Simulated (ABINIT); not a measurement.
# A GW chain in ABINIT: GaP (P6_3mc), part 3 of 3

Aim: the G0W0 gap of GaP (P6_3mc) on LDA, step by step.

ABINIT 10.8.3; LDA and many-body steps on it, plane waves. Known limits of the many-body steps: not at the basis limit; no spin-orbit coupling; coarse k mesh.

So far. Step 3 (Bands along the symmetry lines): The gap is 1.189 eV, as in the run before at this level. Step 4 (Empty states on the mesh, 3×3×2 mesh, 95 bands): On this mesh the gap is 1.189 eV.

## (5) Screening, 3×3×2 mesh, 87 bands, screening to 108.8 eV

The RPA dielectric matrix is built and inverted for each q.

This step: RPA screening on LDA, plane waves, norm-conserving pseudopotentials.

Contents of run.abi:

```
acell 3*1.0 Angstrom
rprim 
  3.841718884622 -0.000000000005 0.000000000000
  -1.920859442307 3.327026148284 0.000000000000
  0.000000000000 0.000000000000 6.332932730000
ntypat 2
znucl 31 15
natom 4
typat 1 1 2 2
xred 
  0.666666666667 0.333333333333 0.500054490000
  0.333333333333 0.666666666667 0.000054490000
  0.666666666667 0.333333333333 0.873945510000
  0.333333333333 0.666666666667 0.373945510000
pp_dirpath "pseudos"
pseudos "Ga.upf, P.upf"
ecut 45
ngkpt 3 3 2
nshiftk 1
shiftk 0 0 0
kptopt 1
chksymbreak 0
istwfk *1
occopt 1
irdwfk 1
optdriver 3
nband 87
ecuteps 4
inclvkb 2
awtr 1
symchi 1
indata_prefix "in"
outdata_prefix "out"
tmpdata_prefix "tmp"
```

The run is started by

```
$ OMP_NUM_THREADS=1 mpirun -n 4 abinit run.abi > log
```

Numbers of over 12 decimals in the logs are rounded to 6 here.

The log of the run:

```text
.Version 10.8.3 of ABINIT. v10.8.2 released Aug 2026.

 Symmetries : space group P6_3 m c (#186); Bravais hP (primitive hexag.)
[... echo of the input left out ...]
== DATASET  1 ==================================================================
-   mpi_nproc: 4, omp_nthreads: 1 (-1 if OMP is not activated)

--- !DatasetInfo
iteration_state: {dtset: 1, }
dimensions: {natom: 4, nkpt: 6, mband: 87, nsppol: 1, nspinor: 1, nspden: 1, mpw: 7893, }
cutoff_energies: {ecut:  45.0, pawecutdg:  -1.0, }
electrons: {nelect:   5.20000000E+01, charge:   0.00000000E+00, occopt:   1.00000000E+00, tsmear:   1.00000000E-02, }

 SCREENING: Calculation of the susceptibility and dielectric matrices

 Based on a program developped by R.W. Godby, V. Olevano, G. Onida, and L. Reining.
 Incorporated in ABINIT by V. Olevano, G.-M. Rignanese, and M. Torrent.
.Using double precision arithmetic ; gwpc =  8

[... cell and pseudopotentials left out ...]
--------------------------------------------------------------------------------

 ==== K-mesh for the wavefunctions ====
 Number of points in the irreducible wedge :     6
[... list of points left out ...]
 Together with 12 symmetry operations and time-reversal symmetry
 yields    18 points in the full Brillouin Zone.

 ==== Q-mesh for the screening function ====
 Number of points in the irreducible wedge :     6
[... list of points left out ...]
 Together with 12 symmetry operations and time-reversal symmetry
 yields    18 points in the full Brillouin Zone.

 setmesh: FFT mesh size selected  =    25x   25x   48
          total number of points  =        30000

 vcoul_init : cutoff-mode = AUXILIARY_FUNCTION
 q-points for optical limit:   1
     1)      0.000010    0.000020    0.000030

- screening: taking advantage of time-reversal symmetry
- Maximum band index for partially occupied states nbvw = 26
- Remaining bands to be divided among processors   nbcw = 61
- Number of bands treated by each node ~15

 Number of electrons calculated from density =   52.0000; Expected =   52.0000
 average of density, n =  0.095196
 r_s =    1.3586
 omega_plasma =   29.7622 [eV]

 calculating chi0 at frequencies [eV] :
  1    0.000000E+00    0.000000E+00
  2    0.000000E+00    2.976224E+01

--------------------------------------------------------------------------------
  q-point number  1        q = ( 0.000000, 0.000000, 0.000000) [r.l.u.]
--------------------------------------------------------------------------------
[... chi0 elements left out ...]
 For q-point:  0.000010 0.000020 0.000030
  dielectric constant =  21.5596
  dielectric constant without local fields =  23.6049

  Average fulfillment of the sum rule on Im[epsilon] for q-point    1 :     29.64  [%]
[... wings left out ...]
  q-point number  2        q = ( 0.333333, 0.000000, 0.000000) [r.l.u.]
--------------------------------------------------------------------------------
[... chi0 elements left out ...]
  Average fulfillment of the sum rule on Im[epsilon] for q-point    2 :     32.04  [%]

 [... 4 further q-points ...]
```

It took 26 s on 4 MPI ranks of Arm Neoverse V1, shared host; peak memory 1 GiB; 1.7 min of CPU time.

Numbers from this step:

| Quantity | Value |
| --- | --- |
| ε∞ with local fields, on this mesh, along the program's q direction | 21.56 |
| the same without local fields | 23.60 |
| plasma frequency | 29.76 eV |
| plane waves in the screening matrix | 209 |

Local fields lower ε∞ by 9 %. On a Γ-centred mesh this coarse the value itself is usually too large, while a short band sum pulls it down.

## (6) Self-energy, 3×3×2 mesh, 87 bands, screening to 108.8 eV

The self-energy is evaluated for the states that the input lists, and the levels follow from it, in one-shot runs by the linearised quasiparticle equation.

This step: G0W0 on LDA, plane waves, norm-conserving pseudopotentials.

run.abi, as its differences from that of step 5:

```diff
@@ -25,8 +25,15 @@
 irdwfk 1
-optdriver 3
+optdriver 4
 nband 87
+gwcalctyp 0
+ecutsigx 45
+symsigma 1
+nkptgw 1
+kptgw 
+  0.0000000000 0.0000000000 0.0000000000
+bdgw 
+  25 28
 ecuteps 4
-inclvkb 2
-awtr 1
-symchi 1
+irdscr 1
+ppmodel 1
 indata_prefix "in"
```

The log of the run:

```text
.Version 10.8.3 of ABINIT. v10.8.2 released Aug 2026.

 Symmetries : space group P6_3 m c (#186); Bravais hP (primitive hexag.)
[... echo of the input left out ...]
== DATASET  1 ==================================================================
-   mpi_nproc: 4, omp_nthreads: 1 (-1 if OMP is not activated)

--- !DatasetInfo
iteration_state: {dtset: 1, }
dimensions: {natom: 4, nkpt: 6, mband: 87, nsppol: 1, nspinor: 1, nspden: 1, mpw: 7893, }
cutoff_energies: {ecut:  45.0, pawecutdg:  -1.0, }
electrons: {nelect:   5.20000000E+01, charge:   0.00000000E+00, occopt:   1.00000000E+00, tsmear:   1.00000000E-02, }

 SIGMA: Calculation of the GW corrections

 Based on a program developped by R.W. Godby, V. Olevano, G. Onida, and L. Reining.
 Incorporated in ABINIT by V. Olevano, G.-M. Rignanese, and M. Torrent.
.Using double precision arithmetic ; gwpc =  8

[... cell and pseudopotentials left out ...]
--------------------------------------------------------------------------------

 ==== K-mesh for the wavefunctions ====
 Number of points in the irreducible wedge :     6
[... list of points left out ...]
 Together with 12 symmetry operations and time-reversal symmetry
 yields    18 points in the full Brillouin Zone.

 ==== Q-mesh for screening function ====
 Number of points in the irreducible wedge :     6
[... list of points left out ...]
 Together with 12 symmetry operations and time-reversal symmetry
 yields    18 points in the full Brillouin Zone.

 vcoul_init : cutoff-mode = AUXILIARY_FUNCTION
 q-points for optical limit:   1
     1)      0.000010    0.000020    0.000030
 setmesh: FFT mesh size selected  =    45x   45x   80
          total number of points  =       162000

 Number of electrons calculated from density =   52.0000; Expected =   52.0000
 average of density, n =  0.095196
 r_s =    1.3586
 omega_plasma =   29.7622 [eV]

 === KS Band Gaps ===
  >>>> For spin  1
   Minimum direct gap =   1.1884 [eV], located at k-point      :   0.0000  0.0000  0.0000
   Fundamental gap    =   1.1884 [eV], Top of valence bands at :   0.0000  0.0000  0.0000
                                       Bottom of conduction at :   0.0000  0.0000  0.0000
 SIGMA fundamental parameters:
 PLASMON POLE MODEL  1
 number of plane-waves for SigmaX                 7825
 number of plane-waves for SigmaC and W            209
 number of plane-waves for wavefunctions          7825
 number of bands                                    87
 number of independent spin polarizations            1
 number of spinorial components                      1
 number of k-points in IBZ                           6
 number of q-points in IBZ                           6
 number of symmetry operations                      12
 number of k-points in BZ                           18
 number of q-points in BZ                           18
 number of frequencies for dSigma/dE                 9
 frequency step for dSigma/dE [eV]                0.25
 number of omega for Sigma on real axis              0
 max omega for Sigma on real axis  [eV]           0.00
 zcut for avoiding poles [eV]                     0.10

 EPSILON^-1 parameters (SCR file):
 dimension of the eps^-1 matrix on file            209
 dimension of the eps^-1 matrix used               209
 number of plane-waves for wavefunctions          7825
 number of bands                                    87
 number of q-points in IBZ                           6
 number of frequencies                               2
 number of real frequencies                          1
 number of imag frequencies                          1

 matrix elements of self-energy operator (all in [eV])

 Perturbative Calculation

--- !SelfEnergy_ee
iteration_state: {dtset: 1, }
kpoint     : [   0.000,    0.000,    0.000, ]
spin       : 1
KS_gap     :    1.188
QP_gap     :    2.206
Delta_QP_KS:    1.017
data: !SigmaeeData |
     Band     E0 <VxcDFT>   SigX SigC(E0)      Z dSigC/dE  Sig(E)    E-E0       E
       25   5.178 -13.249 -15.208   1.769   0.783  -0.277 -13.397  -0.148   5.030
       26   5.178 -13.249 -15.208   1.769   0.783  -0.277 -13.397  -0.148   5.030
       27   6.366 -12.238  -7.446  -3.703   0.798  -0.253 -11.369   0.869   7.236
       28   6.783 -13.132  -8.164  -3.746   0.792  -0.263 -12.165   0.967   7.750

== END DATASET(S) ==============================================================
================================================================================

 -outvars: echo values of variables after computation  --------
           etotal      0.0000000000E+00
            nband          87
             nkpt           6
          spgroup         186
 [... the other variables as echoed above ...]

 Calculation completed.
```

Run time: 5.1 s. Hardware: 4 MPI ranks; peak memory 0.75 GiB; 20 s of CPU time.

Numbers from this step:

```yaml
g0w0_gap_on_the_points_computed: 2.206 eV
starting_gap_on_the_mesh: 1.189 eV
k_of_the_valence_top: 0, 0, 0
k_of_the_conduction_bottom: 0, 0, 0
z_at_the_valence_top: 0.783
z_at_the_conduction_bottom: 0.798
least_direct_g0w0_gap_on_the_computed_points: 2.206 eV
```

The gap on the mesh goes from 1.19 eV to 2.21 eV, a correction of +1.02 eV.

Limits: finite bands, cutoff and mesh; no spin-orbit coupling; coarse k mesh. v1 is the top filled band, c1 the lowest empty one. The levels before and after the correction (eV, zero at the valence-band top of each column):

|  | conduction bottom | valence top |
| --- | --- | --- |
| Kohn-Sham | 1.19 | 0.00 |
| G0W0 | 2.21 | 0.00 |

|  | level | energy (eV) |
| --- | --- | --- |
| Kohn-Sham | Γ v2-v1 | 0.000 |
| Kohn-Sham | Γ c1 | 1.189 |
| Kohn-Sham | Γ c2 | 1.605 |
| G0W0 | Γ v2-v1 | 0.000 |
| G0W0 | Γ c1 | 2.206 |
| G0W0 | Γ c2 | 2.720 |

## (7) Where the time went

Times are wall times on 4 MPI ranks of Arm Neoverse V1, shared host, good to a factor of about two.

| step | time | share | memory (GiB) |
| --- | --- | --- | --- |
| ground state | 85 s | 31 % | 0.44 |
| bands along the symmetry lines | 1.9 min | 41 % | 0.59 |
| empty states on the mesh | 46 s | 17 % | 0.37 |
| screening | 26 s | 10 % | 1 |
| self-energy | 5.1 s | 2 % | 0.75 |

## (8) Summary of results

* LDA gap: 1.19 eV, direct
* G0W0 gap on the mesh: 2.21 eV
* GW settings: 3×3×2 mesh, 87 bands, screening to 108.8 eV, Godby-Needs plasmon pole
* known limits: not at the basis limit; no spin-orbit coupling; coarse k mesh

What this shows: G0W0 moves the gap on the mesh from 1.19 eV to 2.21 eV (+1.02 eV), with Z of 0.78 and 0.80 at the edges. Local fields lower the RPA ε∞ on this mesh from 23.60 to 21.56; a Γ-centred mesh this coarse tends to raise both, most where the direct gap is narrow, while a short band sum lowers them. Only 1 of the mesh's irreducible points was corrected, so a valley elsewhere could overtake. Bands and cutoff are finite, so the gap is not at the basis limit. The miss can reach some tenths of an eV and take either sign; the mesh is an error of its own. In the G0W0 run levels were corrected at 1 k point alone, so a gap called «on the mesh» is the least over those, and an edge elsewhere would be missed. The 3×3×2 mesh is coarse for this cell, which bears on the long-range parts of exchange and screening. The many-body steps are scalar-relativistic: spin-orbit coupling is not in them.

[Paths, hosts, dates, memory and timing lines, banners, echoed tables and standing remarks are left out of the program output.]

[Logs are printed without paths, hosts, clocks, repeated set-up lines and the standing remarks that a program may print on its own settings, such as how far it seeks lower states.]

[Runs of the session that timed out or met a known fault of the program may be left out.]

[Hosts, paths, dates, database ids (printed as entryN), source tags and the programs' standing remarks are cut or masked in the printed files.]

[G0W0 gaps are taken among the corrected bands and points alone; a level outside them can change the order at an edge.]

[Where the unnamed code stands beside ABINIT at settings called matched, ABINIT's density can come from a denser mesh and the files from another edition; pairs whose starting gaps differed by over 0.03 eV were left out, so agreement reads better than it is.]
